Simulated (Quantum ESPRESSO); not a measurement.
**Bands by layer and vacuum level of monolayer CrBr2**

Wanted: the bands by layer, the work function or ionisation potential, and valence spectra of monolayer CrBr2.

Method: DFT, PBEsol, plane waves, ultrasoft GBRV pseudopotentials, scalar-relativistic, in Quantum ESPRESSO 7.5.

## (1) The structure

Symmetry: C2/m, No. 12, monoclinic system. Conventional cell: a = 7.489 Å, b = 3.662 Å, c = 6.507 Å, α = 90.00°, β = 96.41°, γ = 90.00°. Nearest to Br lie 3 Cr at 2.55 to 3.20 Å. Nearest to Cr lie 6 Br at 2.55 to 3.20 Å. Farther neighbours and most contacts between anions are not listed.

## (2) The crystal that the slab is cut from

The crystal itself, as given and without relaxation, is the reference for what the surface changes.

scf.in reads:

```
&control
  calculation = 'scf'
  prefix = 'pes'
  outdir = './tmp'
  pseudo_dir = './pp'
  tprnfor = .true.
  tstress = .true.
/
&system
  ibrav = 0
  nat = 3
  ntyp = 2
  ecutwfc = 40.0
  ecutrho = 200.0
  occupations = 'smearing'
  nbnd = 19
  smearing = 'fd'
  degauss = 0.00367
  nspin = 2
  starting_magnetization(2) = 0.214
/
&electrons
  conv_thr = 1.8e-08
  mixing_beta = 0.3
  electron_maxstep = 120
/
ATOMIC_SPECIES
Br 79.9040 br_pbesol_v1.4.uspp.F.UPF
Cr 51.9961 cr_pbesol_v1.5.uspp.F.UPF
CELL_PARAMETERS angstrom
 3.744669000 -1.831055000 0.000000000
 3.744669000 1.831055000 0.000000000
 -0.726847000 0.000000000 6.465946000
ATOMIC_POSITIONS crystal
Br 0.354226000 0.354226000 0.766772000
Br 0.645774000 0.645774000 0.233228000
Cr 0.000000000 0.000000000 0.000000000
K_POINTS automatic
8 8 4 0 0 0
```

On the command line:

```bash
OMP_NUM_THREADS=1 mpirun -n 4 pw.x -nk 4 -in scf.in > scf.out
```

What it wrote:

```text
Program PWSCF v.7.5 starts

     This program is part of the open-source Quantum ESPRESSO suite
     for quantum simulation of materials; please cite
         "P. Giannozzi et al., J. Phys.:Condens. Matter 21 395502 (2009);
         "P. Giannozzi et al., J. Phys.:Condens. Matter 29 465901 (2017);
         "P. Giannozzi et al., J. Chem. Phys. 152 154105 (2020);
          URL
     in publications or presentations arising from this work. More details at

     Parallel version (MPI & OpenMP), running on       4 processor cores
     Number of MPI processes:                 4
     Threads/MPI process:                     1

     MPI processes distributed on     1 nodes
     23801 MiB available memory on the printing compute node when the environment starts

     Current dimensions of program PWSCF are:
     Max number of different atomic species (ntypx) = 10
     Max number of k-points (npk) =  40000
     Max angular momentum in pseudopotentials (lmaxx) =  4
     Message from routine setup:
     using ibrav=0 with symmetry is DISCOURAGED, use correct ibrav instead

     K-points division:     npool     =       4
     Subspace diagonalization in iterative solution of the eigenvalue problem:
     a serial algorithm will be used

     G-vector sticks info
     --------------------
     sticks:   dense  smooth     PW     G-vecs:    dense   smooth      PW
     Sum         777     617    195                28663    20441    3699

     Using Slab Decomposition

     bravais-lattice index     =            0
     lattice parameter (alat)  =       7.8771  a.u.
     unit-cell volume          =     598.3751 (a.u.)^3
     number of atoms/cell      =            3
     number of atomic types    =            2
     number of electrons       =        28.00
     number of Kohn-Sham states=           19
     kinetic-energy cutoff     =      40.0000  Ry
     charge density cutoff     =     200.0000  Ry
     scf convergence threshold =      1.8E-08
     mixing beta               =       0.3000
     number of iterations used =            8  plain     mixing
     Exchange-correlation= SLA  PW   PSX  PSC
                           (   1   4  10   8   0   0   0)

     celldm(1)=   7.877078  celldm(2)=   0.000000  celldm(3)=   0.000000
     celldm(4)=   0.000000  celldm(5)=   0.000000  celldm(6)=   0.000000

     crystal axes: (cart. coord. in units of alat)
               a(1) = (   0.898353  -0.439274   0.000000 )
               a(2) = (   0.898353   0.439274   0.000000 )
               a(3) = (  -0.174372   0.000000   1.551193 )

     reciprocal axes: (cart. coord. in units 2 pi/alat)
               b(1) = (  0.556574 -1.138243  0.062565 )
               b(2) = (  0.556574  1.138243  0.062565 )
               b(3) = ( -0.000000  0.000000  0.644665 )

     PseudoPot. # 1 for Br read from file:
     ./pp/br_pbesol_v1.4.uspp.F.UPF
     Pseudo is Ultrasoft + core correction, Zval =  7.0
     Generated by new atomic code, or converted to UPF format
     Using radial grid of  879 points,  6 beta functions with:
                l(1) =   0
                l(2) =   0
                l(3) =   1
                l(4) =   1
                l(5) =   2
                l(6) =   2
     Q(r) pseudized with  8 coefficients,  rinner =    1.200   1.200   1.200
                                                       1.200   1.200

     PseudoPot. # 2 for Cr read from file:
     ./pp/cr_pbesol_v1.5.uspp.F.UPF
     Pseudo is Ultrasoft + core correction, Zval = 14.0
     Generated by new atomic code, or converted to UPF format
     Using radial grid of  857 points,  6 beta functions with:
                l(1) =   0
                l(2) =   0
                l(3) =   1
                l(4) =   1
                l(5) =   2
                l(6) =   2
     Q(r) pseudized with  8 coefficients,  rinner =    0.950   0.950   0.950
                                                       0.950   0.950

     atomic species   valence    mass     pseudopotential
     Br                7.00    79.90400     Br( 1.00)
     Cr               14.00    51.99610     Cr( 1.00)

     Starting magnetic structure
     atomic species   magnetization
     Br              0.000
     Cr              0.214

      4 Sym. Ops., with inversion, found

   Cartesian axes

     site n.     atom                  positions (alat units)
         1        Br     tau(   1) = (   0.5027366  -0.0000000   1.1894113  )
         2        Br     tau(   2) = (   1.1195980   0.0000000   0.3617816  )
         3        Cr     tau(   3) = (   0.0000000   0.0000000   0.0000000  )

     number of k points=    78  Fermi-Dirac smearing, width (Ry)=  0.0037
                       cart. coord. in units 2pi/alat
        k(    1) = (   0.0000000   0.0000000   0.0000000), wk =   0.0039062
        k(    2) = (   0.0000000   0.0000000   0.1611663), wk =   0.0078125
        k(    3) = (   0.0000000   0.0000000  -0.3223326), wk =   0.0039062
        k(    4) = (   0.0695717   0.1422803   0.0078207), wk =   0.0156250
        k(    5) = (   0.0695717   0.1422803   0.1689870), wk =   0.0156250
        k(    6) = (   0.0695717   0.1422803  -0.3145119), wk =   0.0156250
        k(    7) = (   0.0695717   0.1422803  -0.1533456), wk =   0.0156250
        k(    8) = (   0.1391435   0.2845607   0.0156413), wk =   0.0156250
        k(    9) = (   0.1391435   0.2845607   0.1768076), wk =   0.0156250
        k(   10) = (   0.1391435   0.2845607  -0.3066912), wk =   0.0156250
        k(   11) = (   0.1391435   0.2845607  -0.1455250), wk =   0.0156250
        k(   12) = (   0.2087152   0.4268410   0.0234620), wk =   0.0156250
        k(   13) = (   0.2087152   0.4268410   0.1846283), wk =   0.0156250
        k(   14) = (   0.2087152   0.4268410  -0.2988706), wk =   0.0156250
        k(   15) = (   0.2087152   0.4268410  -0.1377043), wk =   0.0156250
        k(   16) = (  -0.2782869  -0.5691214  -0.0312827), wk =   0.0078125
[...]
k(   71) = (  -0.0695717  -0.9959624  -0.3301532), wk =   0.0156250
        k(   72) = (  -0.0695717  -0.9959624  -0.1689870), wk =   0.0156250
        k(   73) = (   0.0000000  -0.8536820  -0.0000000), wk =   0.0078125
        k(   74) = (   0.0000000  -0.8536820   0.1611663), wk =   0.0156250
        k(   75) = (   0.0000000  -0.8536820  -0.3223326), wk =   0.0078125
        k(   76) = (  -0.5565739   0.0000000  -0.0625653), wk =   0.0039062
        k(   77) = (  -0.5565739   0.0000000   0.0986010), wk =   0.0078125
        k(   78) = (  -0.5565739   0.0000000  -0.3848979), wk =   0.0039062

[...]
total magnetization       =     4.00 Bohr mag/cell
     absolute magnetization    =     4.18 Bohr mag/cell

     iteration #  5     ecut=    40.00 Ry     beta= 0.30
     Davidson diagonalization with overlap
     ethr =  4.56E-06,  avg # of iterations =  7.2

     negative rho (up, down):  0.000E+00 3.245E-03

     total cpu time spent up to now is       21.0 secs

     total energy              =    -256.53264661 Ry
     estimated scf accuracy    <       0.00026805 Ry

     total magnetization       =     4.00 Bohr mag/cell
     absolute magnetization    =     4.20 Bohr mag/cell

     iteration #  6     ecut=    40.00 Ry     beta= 0.30
     Davidson diagonalization with overlap
     ethr =  9.57E-07,  avg # of iterations =  4.3

     negative rho (up, down):  0.000E+00 3.292E-03

     total cpu time spent up to now is       24.3 secs

     total energy              =    -256.53275783 Ry
     estimated scf accuracy    <       0.00003828 Ry

     total magnetization       =     4.00 Bohr mag/cell
     absolute magnetization    =     4.21 Bohr mag/cell

     iteration #  7     ecut=    40.00 Ry     beta= 0.30
     Davidson diagonalization with overlap
     ethr =  1.37E-07,  avg # of iterations =  4.9

     negative rho (up, down):  0.000E+00 3.290E-03

     total cpu time spent up to now is       28.1 secs

     total energy              =    -256.53278491 Ry
     estimated scf accuracy    <       0.00001400 Ry

     total magnetization       =     4.00 Bohr mag/cell
     absolute magnetization    =     4.22 Bohr mag/cell

     iteration #  8     ecut=    40.00 Ry     beta= 0.30
     Davidson diagonalization with overlap
     ethr =  5.00E-08,  avg # of iterations =  2.0

     negative rho (up, down):  0.000E+00 3.292E-03

     total cpu time spent up to now is       30.6 secs

     total energy              =    -256.53278452 Ry
     estimated scf accuracy    <       0.00000775 Ry

     total magnetization       =     4.00 Bohr mag/cell
     absolute magnetization    =     4.22 Bohr mag/cell

     iteration #  9     ecut=    40.00 Ry     beta= 0.30
     Davidson diagonalization with overlap
     ethr =  2.77E-08,  avg # of iterations =  4.3

     negative rho (up, down):  0.000E+00 3.293E-03

     total cpu time spent up to now is       33.7 secs

     total energy              =    -256.53278948 Ry
     estimated scf accuracy    <       0.00000245 Ry

     total magnetization       =     4.00 Bohr mag/cell
     absolute magnetization    =     4.22 Bohr mag/cell

     iteration # 10     ecut=    40.00 Ry     beta= 0.30
     Davidson diagonalization with overlap
     ethr =  8.74E-09,  avg # of iterations =  2.3

     negative rho (up, down):  0.000E+00 3.292E-03

     total cpu time spent up to now is       36.2 secs

     total energy              =    -256.53278942 Ry
     estimated scf accuracy    <       0.00000167 Ry

     total magnetization       =     4.00 Bohr mag/cell
     absolute magnetization    =     4.22 Bohr mag/cell

     iteration # 11     ecut=    40.00 Ry     beta= 0.30
     Davidson diagonalization with overlap
     ethr =  5.96E-09,  avg # of iterations =  2.0

     negative rho (up, down):  0.000E+00 3.292E-03

     total cpu time spent up to now is       38.6 secs

     total energy              =    -256.53278959 Ry
     estimated scf accuracy    <       0.00000031 Ry

     total magnetization       =     4.00 Bohr mag/cell
     absolute magnetization    =     4.22 Bohr mag/cell

     iteration # 12     ecut=    40.00 Ry     beta= 0.30
     Davidson diagonalization with overlap
     ethr =  1.12E-09,  avg # of iterations =  5.1

     negative rho (up, down):  0.000E+00 3.292E-03

     total cpu time spent up to now is       42.6 secs

     total energy              =    -256.53278999 Ry
     estimated scf accuracy    <       0.00000032 Ry

     total magnetization       =     4.00 Bohr mag/cell
     absolute magnetization    =     4.22 Bohr mag/cell

     iteration # 13     ecut=    40.00 Ry     beta= 0.30
     Davidson diagonalization with overlap
     ethr =  1.12E-09,  avg # of iterations =  1.4

     negative rho (up, down):  0.000E+00 3.291E-03

     total cpu time spent up to now is       44.8 secs

     total energy              =    -256.53278991 Ry
     estimated scf accuracy    <       0.00000018 Ry

     total magnetization       =     4.00 Bohr mag/cell
     absolute magnetization    =     4.22 Bohr mag/cell

     iteration # 14     ecut=    40.00 Ry     beta= 0.30
     Davidson diagonalization with overlap
     ethr =  6.37E-10,  avg # of iterations =  4.1

     negative rho (up, down):  0.000E+00 3.291E-03

     total cpu time spent up to now is       48.0 secs

     total energy              =    -256.53279002 Ry
     estimated scf accuracy    <       0.00000010 Ry

     total magnetization       =     4.00 Bohr mag/cell
     absolute magnetization    =     4.22 Bohr mag/cell

     iteration # 15     ecut=    40.00 Ry     beta= 0.30
     Davidson diagonalization with overlap
     ethr =  3.71E-10,  avg # of iterations =  1.4

     negative rho (up, down):  0.000E+00 3.291E-03

     total cpu time spent up to now is       50.2 secs

     total energy              =    -256.53279002 Ry
     estimated scf accuracy    <       0.00000003 Ry

     total magnetization       =     4.00 Bohr mag/cell
     absolute magnetization    =     4.22 Bohr mag/cell

     iteration # 16     ecut=    40.00 Ry     beta= 0.30
     Davidson diagonalization with overlap
     ethr =  1.14E-10,  avg # of iterations =  3.9

     negative rho (up, down):  0.000E+00 3.291E-03

     Magnetic moment per site  (integrated on atomic sphere of radius R)
     atom   1 (R=0.252)  charge=  4.8333  magn= -0.0236
     atom   2 (R=0.252)  charge=  4.8333  magn= -0.0236
     atom   3 (R=0.252)  charge= 12.1009  magn=  3.5095

     total cpu time spent up to now is       53.0 secs

     End of self-consistent calculation

     Number of k-points >= 100: set verbosity='high' to print the bands.

     the Fermi energy is     4.7877 ev

!    total energy              =    -256.53279004 Ry
     estimated scf accuracy    <          2.0E-09 Ry
     smearing contrib. (-TS)   =      -0.00004567 Ry
     internal energy E=F+TS    =    -256.53274437 Ry

     The total energy is F=E-TS. E is the sum of the following terms:
     one-electron contribution =    -174.26613629 Ry
     hartree contribution      =      94.34300367 Ry
     xc contribution           =     -61.70651193 Ry
     ewald contribution        =    -114.90309982 Ry

     total magnetization       =     4.00 Bohr mag/cell
     absolute magnetization    =     4.22 Bohr mag/cell

     convergence has been achieved in  16 iterations

     negative rho (up, down):  0.000E+00 3.291E-03

     Forces acting on atoms (cartesian axes, Ry/au):

     atom    1 type  1   force =     0.00411076   -0.00000000    0.01431098
     atom    2 type  1   force =    -0.00411076    0.00000000   -0.01431098
     atom    3 type  2   force =     0.00000000    0.00000000    0.00000000

     Total force =     0.021057     Total SCF correction =     0.000142

     Computing stress (Cartesian axis) and pressure

     negative rho (up, down):  0.000E+00 3.291E-03
          total   stress  (Ry/bohr**3)                   (kbar)     P=      -23.08
  -0.00012515  -0.00000000  -0.00004047          -18.41       -0.00       -5.95
   0.00000000  -0.00020634   0.00000000            0.00      -30.35        0.00
  -0.00004047   0.00000000  -0.00013920           -5.95        0.00      -20.48

     XML data file, charge density, pseudopotentials, collected wavefunctions

     Called by init_run:

     Called by electrons:

     Called by c_bands:

     Called by *egterg:

     Called by h_psi:
                                        0.00s GPU  (    3198 calls)

     General routines

     Parallel routines

=------------------------------------------------------------------------------=
   JOB DONE.
=------------------------------------------------------------------------------=
```

Elapsed: 55 s, on 4 MPI ranks of Arm Neoverse V1, shared host.

This step gave:

| Property | Result |
| --- | --- |
| free energy | -3490.3064 eV |
| Fermi energy | 4.788 eV |
| pressure | -2.308 GPa |
| absolute magnetization | 4.22 μB |
| magnetization | 4 μB |
| site moments | -0.0236, -0.0236, 3.510 μB |
| gap on the k-mesh | 0.3962 eV |

This run is spin-polarised, with a net moment of 4.00 μB a cell.

[end of part 1 of 6]

[Logs are printed without paths, hosts, clocks, repeated set-up lines and the standing remarks that a program may print on its own settings, such as how far it seeks lower states.]

[Hosts, paths, dates, database ids (printed as entryN), source tags and the programs' standing remarks are cut or masked in the printed files.]

[Maps of the electrostatic potential energy from the unnamed code leave out the sawtooth potential of an applied field or a dipole correction, so their vacuum need not be flat; work functions include it.]
